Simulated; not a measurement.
**Charge state −1 of V_Li in LiF (Fm-3m)**

One charge state (−1) of a vacancy in LiF (Fm-3m), run in a cell of 54 host atoms with 1 Li taken out.

Calculated with an electronic-structure code; plane-wave PAW DFT, PBEsol; relaxation and single points of a defect supercell at fixed charge in a uniform background.

### Step 1. Starting point

The cell holds 53 atoms: 26 Li and 27 F. Its edges and angles: a = 8.499 Å, b = 8.499 Å, c = 8.499 Å, α = 60.0°, β = 60.0°, γ = 60.0°. It derives from LiF (space group Fm-3m). Nearest the centre at fractional (0.667, 0.667, 0.333): F28 at 2.00 Å, F32 at 2.00 Å, F44 at 2.00 Å, F34 at 2.00 Å, F46 at 2.00 Å, F50 at 2.00 Å, Li13 at 2.83 Å, Li9 at 2.83 Å. The cell carries charge −1.

The host's dielectric constants go in as inputs: 2.09 for the electrons alone, 9.46 with the ions, from a response run on this crystal (DFPT, PBEsol) at that run's own cell.

The cell's shortest repeat is 8.5 Å.

### Step 2. Relaxation, PBEsol

Each atom starts 0.05 Å or so off its site in a random direction: a symmetric start keeps its symmetry, and would miss off-centre moves and Jahn–Teller distortions. Forces are taken at one point at (¼, ¼, ¼). The cell holds 1 electron more than the neutral one, with a uniform background that keeps it neutral on the whole.

qm1.relax/input.yaml reads:

```yaml
crystal:
  lattice:
    - [0.0, 6.00988155, 6.00988155]
    - [6.00988155, 0.0, 6.00988155]
    - [6.00988155, 6.00988155, 0.0]
  atoms:
    - { symbol: Li, position: [0.0, 0.0, 0.0] }
    - { symbol: F, position: [0.16666667, 0.16666667, 0.16666667] }
    - { symbol: Li, position: [0.0, 0.0, 0.33333333] }
    - { symbol: F, position: [0.16666667, 0.16666667, 0.5] }
    - { symbol: Li, position: [0.0, 0.0, 0.66666667] }
    - { symbol: F, position: [0.16666667, 0.16666667, 0.83333333] }
    - { symbol: Li, position: [0.0, 0.33333333, 0.0] }
    - { symbol: F, position: [0.16666667, 0.5, 0.16666667] }
    - { symbol: Li, position: [0.0, 0.33333333, 0.33333333] }
    - { symbol: F, position: [0.16666667, 0.5, 0.5] }
    - { symbol: Li, position: [0.0, 0.33333333, 0.66666667] }
    - { symbol: F, position: [0.16666667, 0.5, 0.83333333] }
    - { symbol: Li, position: [0.0, 0.66666667, 0.0] }
    - { symbol: F, position: [0.16666667, 0.83333333, 0.16666667] }
    - { symbol: Li, position: [0.0, 0.66666667, 0.33333333] }
    - { symbol: F, position: [0.16666667, 0.83333333, 0.5] }
    - { symbol: Li, position: [0.0, 0.66666667, 0.66666667] }
    - { symbol: F, position: [0.16666667, 0.83333333, 0.83333333] }
    - { symbol: Li, position: [0.33333333, 0.0, 0.0] }
    - { symbol: F, position: [0.5, 0.16666667, 0.16666667] }
    - { symbol: Li, position: [0.33333333, 0.0, 0.33333333] }
    - { symbol: F, position: [0.5, 0.16666667, 0.5] }
    - { symbol: Li, position: [0.33333333, 0.0, 0.66666667] }
    - { symbol: F, position: [0.5, 0.16666667, 0.83333333] }
    - { symbol: Li, position: [0.33333333, 0.33333333, 0.0] }
    - { symbol: F, position: [0.5, 0.5, 0.16666667] }
    - { symbol: Li, position: [0.33333333, 0.33333333, 0.33333333] }
    - { symbol: F, position: [0.5, 0.5, 0.5] }
    - { symbol: Li, position: [0.33333333, 0.33333333, 0.66666667] }
    - { symbol: F, position: [0.5, 0.5, 0.83333333] }
    - { symbol: Li, position: [0.33333333, 0.66666667, 0.0] }
    - { symbol: F, position: [0.5, 0.83333333, 0.16666667] }
    - { symbol: Li, position: [0.33333333, 0.66666667, 0.33333333] }
    - { symbol: F, position: [0.5, 0.83333333, 0.5] }
    - { symbol: Li, position: [0.33333333, 0.66666667, 0.66666667] }
    - { symbol: F, position: [0.5, 0.83333333, 0.83333333] }
    - { symbol: Li, position: [0.66666667, 0.0, 0.0] }
    - { symbol: F, position: [0.83333333, 0.16666667, 0.16666667] }
    - { symbol: Li, position: [0.66666667, 0.0, 0.33333333] }
    - { symbol: F, position: [0.83333333, 0.16666667, 0.5] }
    - { symbol: Li, position: [0.66666667, 0.0, 0.66666667] }
    - { symbol: F, position: [0.83333333, 0.16666667, 0.83333333] }
    - { symbol: Li, position: [0.66666667, 0.33333333, 0.0] }
    - { symbol: F, position: [0.83333333, 0.5, 0.16666667] }
    - { symbol: Li, position: [0.66666667, 0.33333333, 0.33333333] }
    - { symbol: F, position: [0.83333333, 0.5, 0.5] }
    - { symbol: Li, position: [0.66666667, 0.33333333, 0.66666667] }
    - { symbol: F, position: [0.83333333, 0.5, 0.83333333] }
    - { symbol: Li, position: [0.66666667, 0.66666667, 0.0] }
    - { symbol: F, position: [0.83333333, 0.83333333, 0.16666667] }
    - { symbol: F, position: [0.83333333, 0.83333333, 0.5] }
    - { symbol: Li, position: [0.66666667, 0.66666667, 0.66666667] }
    - { symbol: F, position: [0.83333333, 0.83333333, 0.83333333] }
  host:
    repeats: [3, 3, 3]
    atoms:
      - { symbol: Li, position: [0.0, 0.0, 0.0] }
      - { symbol: F, position: [0.5, 0.5, 0.5] }
total_charge: -1
basis:
  ecutwfc: 420
  xc_grid: 2
hamiltonian:
  xc: pbesol
  pseudopotentials: { kind: paw, paw: { folder: soft_1 }, xc_functional: pbe }
kpoints:
  mp_grid: { grid: [1, 1, 1], shift: [0.25, 0.25, 0.25] }
scf:
  occupations: { method: fixed }
  max_iter: 80
output:
  forces: true
  charged_corrections:
    epsilon: 2.09
    static_epsilon: 9.46
    defect_position: [0.666667, 0.666667, 0.333333]
relax:
  f_tol: 0.02
  max_steps: 80
  random_displacement: { amplitude: 0.05, seed: 2249 }
checkpoint:
  write: "../qm1.relax.run"
  compress: false
  write_wavefunctions: true
  write_every: 100000
```

Started as:

```sh
> dft run input.yaml --threads 4 --pin off --max-ram 7536MiB --backend cpu --events-out ev --progress --plain --runs-dir out
```

Numbers of over 12 decimals in the logs are rounded to 6 here.

The log of the run:

```text
[... repeated set-up lines and file paths are left out, and long positions are rounded to six places ...]
Engine: dft, aarch64-unknown-linux-gnu
Pseudopotentials: kind: paw
Pseudopotential: Li, paw, valence charge 3, recommended cutoff 420 eV (normal), soft_1/Li.paw
Pseudopotential: F, paw, valence charge 7, recommended cutoff 420 eV (normal), soft_1/F.paw
Functional definition: PBEsol
  exchange = pbesol_x
  correlation = pbesol_c
Crystal: 53 atoms, lattice volume = 434.138 Å³
Basis set: ecut = 420 eV, 8441 PW (Γ), exchange–correlation on 120×120×120 points (8 copies of the dense FFT grid, shifted against one another)
Bands: 187, of which v1, the nominal top of the filled ones, is band 134 counted from 1 (133 counted from 0)
Symmetry: 1 space group operations
k-points: 1
Non-local potential: Li, projectors of the file, l = 0: 3, l = 1: 2, l = 2: 1
Non-local potential: F, projectors of the file, l = 0: 2, l = 1: 2, l = 2: 1
PAW form: soft (Blöchl's): semilocal exchange-correlation on the pseudo side does not see the compensation charge
PAW frozen core: F, regenerated for the run's functional, and the local potential with it (the file was generated under x = pbe(κ = 0.804, μ = 0.219515), c = pbe(β = 0.066725))
PAW one-centre angular grid: Li, 110 points (default); XC on 64 Gauss nodes
PAW one-centre angular grid: F, 110 points (default); XC on 64 Gauss nodes
Initial density: superposition of atomic densities (chi_scale 0.1, normalization cell, long waves kept (reshape's long-wave potential 0.23 eV rms))
Initial wavefunctions: pseudopotential atomic-orbital guess
Functional: x = pbesol(κ = 0.804, μ = 0.123457), c = pbesol(β = 0.046)
SCF iter   1: F=—  HF=-26964.170047 eV  |F-HF|=—  |Δ(HF+E_count)|=         —  Δρ=6.51e-2  dr2=1.11e1  ethr=3.10e-3  ⟨swp⟩=5.0  Hψ=597  notcnv=0  defer=44
preconditioner: auto → Resta (q_TF=auto, 2.518 Å⁻¹)  ε∞=2.8  [insulator: Δε(μ)=7.180 eV  Ē_g=19.532 eV  n_scr=112 (ndim 8)  ℏωp=26.2 eV  f_vac=0.000  ε∞_Penn≈2.8]
SCF iter   2: F=—  HF=-26964.665455 eV  |F-HF|=—  |Δ(HF+E_count)|=   4.95e-1  Δρ=3.27e-2  dr2=2.67e0  ethr=3.10e-3  ⟨swp⟩=2.0  Hψ=261  notcnv=0  defer=44
SCF iter   3: F=—  HF=-26965.268098 eV  |F-HF|=—  |Δ(HF+E_count)|=   6.03e-1  Δρ=1.32e-2  dr2=5.31e-1  ethr=9.98e-4  ⟨swp⟩=3.0  Hψ=232  notcnv=0  defer=51
SCF iter   4: F=—  HF=-26965.346461 eV  |F-HF|=—  |Δ(HF+E_count)|=   7.84e-2  Δρ=1.97e-3  dr2=8.83e-3  ethr=1.98e-4  ⟨swp⟩=2.0  Hψ=226  notcnv=0  defer=51
SCF iter   5: F=—  HF=-26965.358283 eV  |F-HF|=—  |Δ(HF+E_count)|=   1.18e-2  Δρ=1.54e-3  dr2=5.74e-3  ethr=3.29e-6  ⟨swp⟩=2.0  Hψ=296  notcnv=0  defer=51
SCF iter   6: F=—  HF=-26965.357181 eV  |F-HF|=—  |Δ(HF+E_count)|=   1.10e-3  Δρ=1.53e-4  dr2=8.04e-5  ethr=2.14e-6  ⟨swp⟩=2.0  Hψ=284  notcnv=0  defer=51
SCF iter   7: F=—  HF=-26965.357319 eV  |F-HF|=—  |Δ(HF+E_count)|=   1.38e-4  Δρ=3.65e-5  dr2=7.29e-6  ethr=3.73e-9  ⟨swp⟩=4.0  Hψ=546  notcnv=0
SCF iter   8: F=-26965.357328 eV  HF=-26965.357329 eV  |F-HF|=1.29e-6  |Δ(HF+E_count)|=   1.05e-5  Δρ=3.01e-5  dr2=2.31e-6  ethr=2.72e-9  ⟨swp⟩=2.0  Hψ=515  notcnv=0
SCF 1 converged in 8 iterations: F = -26965.357328 eV  dr2 = 2.31e-6
  greatest PAW one-centre occupation: 1.000 electrons in one spin orbital (limit 2), on the Li atom at site 24 (counted from 0), in its partial waves of l = 0
relax step   1: F+E_penalty+E_count = -26965.35732788 eV  Δ(F+E_penalty+E_count) = +0.000e0 eV  max|allowed force component| = 1.045e0 eV/Å  Δτ_max = 0.0000 Å  (8 SCF iters, dr2 threshold 1.00e-5 eV, accepted)
[... the SCF cycles and remarks between the steps are left out from here to the last step ...]
relax step   2: F+E_penalty+E_count = -26965.93652227 eV  Δ(F+E_penalty+E_count) = -5.792e-1 eV  max|allowed force component| = 3.895e-1 eV/Å  Δτ_max = 0.0893 Å  (5 SCF iters, dr2 threshold 6.82e-5 eV, accepted)
relax step   3: F+E_penalty+E_count = -26966.17846842 eV  Δ(F+E_penalty+E_count) = -2.419e-1 eV  max|allowed force component| = 3.572e-2 eV/Å  Δτ_max = 0.0954 Å  (6 SCF iters, dr2 threshold 9.48e-6 eV, accepted)
SCF iter   1: F=—  HF=-26966.179857 eV  |F-HF|=—  |Δ(HF+E_count)|=         —  Δρ=8.73e-4  dr2=1.40e-3  ethr=6.30e-6  ⟨swp⟩=5.0  Hψ=345  notcnv=0  defer=51
SCF iter   2: F=—  HF=-26966.180270 eV  |F-HF|=—  |Δ(HF+E_count)|=   4.14e-4  Δρ=4.61e-4  dr2=4.38e-4  ethr=5.22e-7  ⟨swp⟩=1.0  Hψ=195  notcnv=0  defer=51
SCF iter   3: F=—  HF=-26966.180437 eV  |F-HF|=—  |Δ(HF+E_count)|=   1.66e-4  Δρ=1.19e-4  dr2=3.70e-5  ethr=1.64e-7  ⟨swp⟩=3.0  Hψ=325  notcnv=0  defer=44
SCF iter   4: F=—  HF=-26966.180805 eV  |F-HF|=—  |Δ(HF+E_count)|=   3.68e-4  Δρ=2.83e-5  dr2=1.63e-6  ethr=1.38e-8  ⟨swp⟩=2.0  Hψ=251  notcnv=0  defer=44
SCF iter   5: F=-26966.180806 eV  HF=-26966.180806 eV  |F-HF|=2.39e-8  |Δ(HF+E_count)|=   1.32e-6  Δρ=4.63e-6  dr2=6.36e-8  ethr=3.73e-11  ⟨swp⟩=3.0  Hψ=595  notcnv=0
SCF 4 converged in 5 iterations: F = -26966.180806 eV  dr2 = 6.36e-8
relax step   4: F+E_penalty+E_count = -26966.18080588 eV  Δ(F+E_penalty+E_count) = -2.337e-3 eV  max|allowed force component| = 1.531e-3 eV/Å  Δτ_max = 0.0084 Å  (5 SCF iters, accepted)
NSCF: frozen V_eff on 1 k-points
the search or the solves at the SCF's close seem to have found levels that the self-consistency loop had missed (the run counts 1). By its estimate they hold under 1e-12 electrons; where the run keeps them, the occupations were computed again with them
SCF converged after 5 iterations
Free energy (F): -26966.180806 eV
Harris-Foulkes:  -26966.180806 eV  (|F-HF|=2.39e-8)
Internal energy: -26966.180806 eV  (E = F + TS)
E sigma→0 (E₀):  -26966.180806 eV
Fermi energy:    0.956844 eV
--- Per-component energies (eV) ---
  E_band       = -3103.228166
  E_kinetic    = 5816.716037
  E_local      = -17635.817117  (includes V_loc(G=0)·N_el)
  E_nonlocal   = 1862.495869
  E_hartree    = 6121.770707
  E_xc         = -2315.442496
  E_vxc        = -2991.212362  (∫ρ·V_xc dr)
  E_paw        = -5943.801293  (= ΣΔE_a)
  E_vpaw       = -2398.963621  (= ΣTr[D̂ρ^β])
  E_aug_tail   = 0.026087  (compensation charges beyond the density's cutoff)
  E_ewald      = -14873.274552
  E_core_change = 1.145952  (= ΣΔE_core)
  E_smearing   = -0.000000  (= −TS)
  E_closure    = 0.000000  (closes the sum)
  E_deformation_potential = -15.405512  (in the stress; not in F)
  Σ components = -26966.180806   (vs F -26966.180806, Δ=0.00e0)
--- Forces (eV/Å), atoms counted from 1 ---
  atom   1  Li    -0.00003500     0.00041421     0.00103574
  atom   2  F      0.00045727     0.00022321     0.00020744
  [... 25 atoms left out ...]
  atom  28  F     -0.00015636    -0.00101127    -0.00006389
  [... 3 atoms left out ...]
  atom  32  F      0.00013629    -0.00044575    -0.00114065
  [... 1 atom left out ...]
  atom  34  F      0.00074906    -0.00013911     0.00122265
  atom  35  Li     0.00104888     0.00061309    -0.00060711
  [... 8 atoms left out ...]
  atom  44  F     -0.00005801    -0.00027609    -0.00039569
  atom  45  Li    -0.00033906     0.00041599    -0.00011409
  atom  46  F     -0.00034582     0.00083699     0.00117910
  atom  47  Li     0.00031698    -0.00001135    -0.00076765
  [... 2 atoms left out ...]
  atom  50  F     -0.00023207    -0.00010744    -0.00015060
  [... 1 atom left out ...]
  atom  52  Li    -0.00030927    -0.00043021    -0.00003269
  [... 1 atom left out ...]
  max |Σ_I F_I| component: 1.16e-4 eV/Å
--- Charged-cell corrections in eV (Makov–Payne, q = -1.000 e, ε = 9.460) ---
  F (periodic)     = -26966.180806  (uncorrected; the corrections below are reported, never added to it)
  E_corr1          = +0.290309  (monopole, q²α_M/2εL)
  F Makov-Payne    = -26965.890497  (F + E_corr1; no measured alignment; for a localised charge, not one spread in a band: unchecked)
  no potential alignment in this run, which stands beside a crystal: run the host's input off dft write-host-input, and read the two finished runs by dft place-levels (neither reads a slab, a wire or a sheet, whose cell leaves a vacuum)
--- Band table (eV) ---
  k-point 0: bands = ["-39.4841", "-39.4774", "-39.4602", "-39.4589", [... 179 left out ...] "18.2633", "18.2635", "18.3754", "18.6577"]
--- Relaxed structure (4 steps of the walk, 4 accepted, 0 SCFs on fresh bases) ---
  F+E_penalty+E_count = -26966.18080588 eV   max|allowed force component| = 1.531e-3 eV/Å
  atoms:
    - { symbol: Li, position: [-0.000236, -0.000859, 0.000518] }
    - { symbol: F, position: [0.166777, 0.166093, 0.166750] }
    [... 25 atoms left out ...]
    - { symbol: F, position: [0.491128, 0.490445, 0.509108] }
    [... 3 atoms left out ...]
    - { symbol: F, position: [0.491145, 0.841706, 0.157849] }
    [... 1 atom left out ...]
    - { symbol: F, position: [0.491173, 0.841742, 0.509188] }
    - { symbol: Li, position: [0.342818, 0.666100, 0.657447] }
    [... 8 atoms left out ...]
    - { symbol: F, position: [0.842392, 0.490461, 0.157849] }
    - { symbol: Li, position: [0.666792, 0.342275, 0.333538] }
    - { symbol: F, position: [0.842411, 0.490522, 0.509183] }
    - { symbol: Li, position: [0.666809, 0.342113, 0.657501] }
    [... 2 atoms left out ...]
    - { symbol: F, position: [0.842443, 0.841779, 0.157931] }
    [... 1 atom left out ...]
    - { symbol: Li, position: [0.666744, 0.666093, 0.657414] }
    [... 1 atom left out ...]
```

Wall time 24 s (4 threads of Arm Neoverse V1, shared host); peak memory 0.78 GiB.

Step by step:

```tsv
step	energy less that of the first step (eV)	largest force component (eV/Å)
1	0.0000	1.0448
2	-0.5792	0.3895
3	-0.8211	0.0357
4	-0.8235	0.0015
```

The atoms that moved most (Å, from the sites as typed, ahead of the random displacement, the mean shift of all atoms taken out):

```tsv
atom	dx	dy	dz	length
F28	0.000	0.000	-0.108	0.108
F50	0.000	0.001	0.108	0.108
F44	-0.108	0.000	0.000	0.108
F46	0.000	0.108	0.000	0.108
F34	0.108	0.000	0.000	0.108
F32	0.000	-0.108	0.000	0.108
Li45	0.057	0.000	0.057	0.081
Li49	0.057	0.057	0.000	0.081
```

The largest force component ends at 0.0015 eV/Å, within the tolerance of 0.02 eV/Å. The energy fell by 0.82 eV, counted from the randomly displaced start.

Neighbours of the ideal centre at the end:

```tsv
atom	distance (Å)
F50	2.109
F34	2.109
F32	2.110
F46	2.113
F44	2.114
F28	2.114
Li39	2.749
Li37	2.750
Li21	2.751
Li15	2.752
Li52	2.752
Li49	2.753
Li13	2.753
Li35	2.754
Li33	2.754
Li45	2.756
```

(Continued in part 2 of 2.)

[Logs are printed without paths, hosts, clocks, repeated set-up lines and the standing remarks that a program may print on its own settings, such as how far it seeks lower states.]

[Hosts, paths, dates, database ids (printed as entryN), source tags and the programs' standing remarks are cut or masked in the printed files.]

[A defect's name tells the site on which it was built; relaxed atoms can leave that site.]

[For some hosts the program warned that the k-mesh of the response run may be too coarse for force constants and the static dielectric constant; such warnings are not shown here.]
